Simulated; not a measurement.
In doubt: masses and optical values from hybrid runs of this build are listed as unsure (in some of the runs), which bears on the screening that GW takes from such a start.

Consider HfSiO4 (Hafnon).

```xyz
12
Lattice="-3.2862 3.2862 2.9816 3.2862 -3.2862 2.9816 3.2862 3.2862 -2.9816" Properties=species:S:1:pos:R:3 pbc="T T T"
Hf    0.0000    3.2862    1.4908
Hf    0.0000    0.0000    0.0000
Si    3.2862    0.0000    1.4908
Si    0.0000    0.0000    2.9816
O     3.2862    2.0736   -1.0746
O     4.4989    0.0000    0.4162
O     0.0000    1.2126    1.9070
O     2.0736    0.0000    0.4162
O     3.2862    1.2126    2.5654
O     1.2126    0.0000    4.0562
O     3.2863   -1.2126    2.5654
O     2.0736    3.2862    1.0746
```

The cell and positions come from the Crystallography Open Database and are kept as given unless a step says otherwise. Spin-orbit coupling is left out unless a run names it.

Gaps computed with an electronic-structure code without a self-energy: HSE06 7.27 eV, r2SCAN 6.02 eV and PBE0 8.05 eV.

Estimate the G0W0@HSE06 gap with 4×4×4 mesh, 328 empty bands, screening to 108 eV, PAW set soft_1 files.

About 8.24 eV: on its mesh the run moves the gap from 7.29 eV by +0.96 eV, and the mesh misses the edges by 0.01 eV. Among the scalar-relativistic levels given, PBE0 is nearest (−0.19 eV). Bands and cutoff are finite, so the gap is not at the basis limit. The miss can reach some tenths of an eV and take either sign; the mesh is an error of its own. The many-body steps are scalar-relativistic: spin-orbit coupling is not in them.

Measured cost of this study's runs, whether or not they are used above (HfSiO4, 12 atoms), all on 1 × NVIDIA H100 80GB HBM3 (shared by up to 3 runs) with 4 threads of AMD EPYC 7R13 (Zen 3), shared host:

| run | level | k-mesh | cutoff | empty bands | screening cutoff | frequencies | runs | wall time |
| --- | --- | --- | --- | --- | --- | --- | --- | --- |
| SCF and bands | PBE | 6×6×6 | 420 eV | – | – | – | 1 | 8.8 s |
| G0W0 | PBE | 2×2×2 to 4×4×4 | 420 eV to 1240 eV | 116 to 706 | 54 eV to 180 eV | contour deformation; plasmon pole | 7 | 10 to 50 s each |
| SCF and bands | HSE06 | 4×4×4 | 420 eV | – | – | – | 1 | 31 s |
| SCF and bands | r2SCAN | 6×6×6 | 500 eV | – | – | – | 1 | 7.1 s |
| SCF and bands | PBE, spin-orbit | 6×6×6 | 420 eV | – | – | – | 1 | 16 s |
| G0W0 | HSE06 | 4×4×4 | 420 eV | 328 | 108 eV | contour deformation | 1 | 55 s |
| SCF and optical response | PBE | 6×6×6 | 420 eV | – | – | – | 1 | 29 s |
| dielectric response | PBE | 6×6×6 | 420 eV | – | – | – | 1 | 51 s |
| G0W0 | r2SCANh | 4×4×4 | 500 eV | 292 | 100 eV | contour deformation | 1 | 64 s |
| G0W0 (altered settings) | PBE | 1×1×1 | 420 eV | 135 | 60 eV | contour deformation | 1 | 9.1 s |
| SCF and bands | PBE0 | 4×4×4 | 420 eV | – | – | – | 1 | 45 s |
| SCF and bands | LDA | 6×6×6 | 420 eV | – | – | – | 1 | 8.6 s |
| G0W0 | PBE0 | 4×4×4 | 420 eV | 328 | 108 eV | contour deformation | 1 | 69 s |
| SCF and bands | dielectric-dependent PBE0 | 4×4×4 | 420 eV | – | – | – | 1 | 70 s |

[Paths, hosts, dates, memory and timing lines, banners, echoed tables and standing remarks are left out of the program output.]

[Logs are printed without paths, hosts, clocks, repeated set-up lines and the standing remarks that a program may print on its own settings, such as how far it seeks lower states.]

[Runs of the session that timed out or met a known fault of the program may be left out.]

[Cells called generated may have been cut or substituted from an entry of the Crystallography Open Database or the Materials Project.]

[Hosts, paths, dates, database ids (printed as entryN), source tags and the programs' standing remarks are cut or masked in the printed files.]
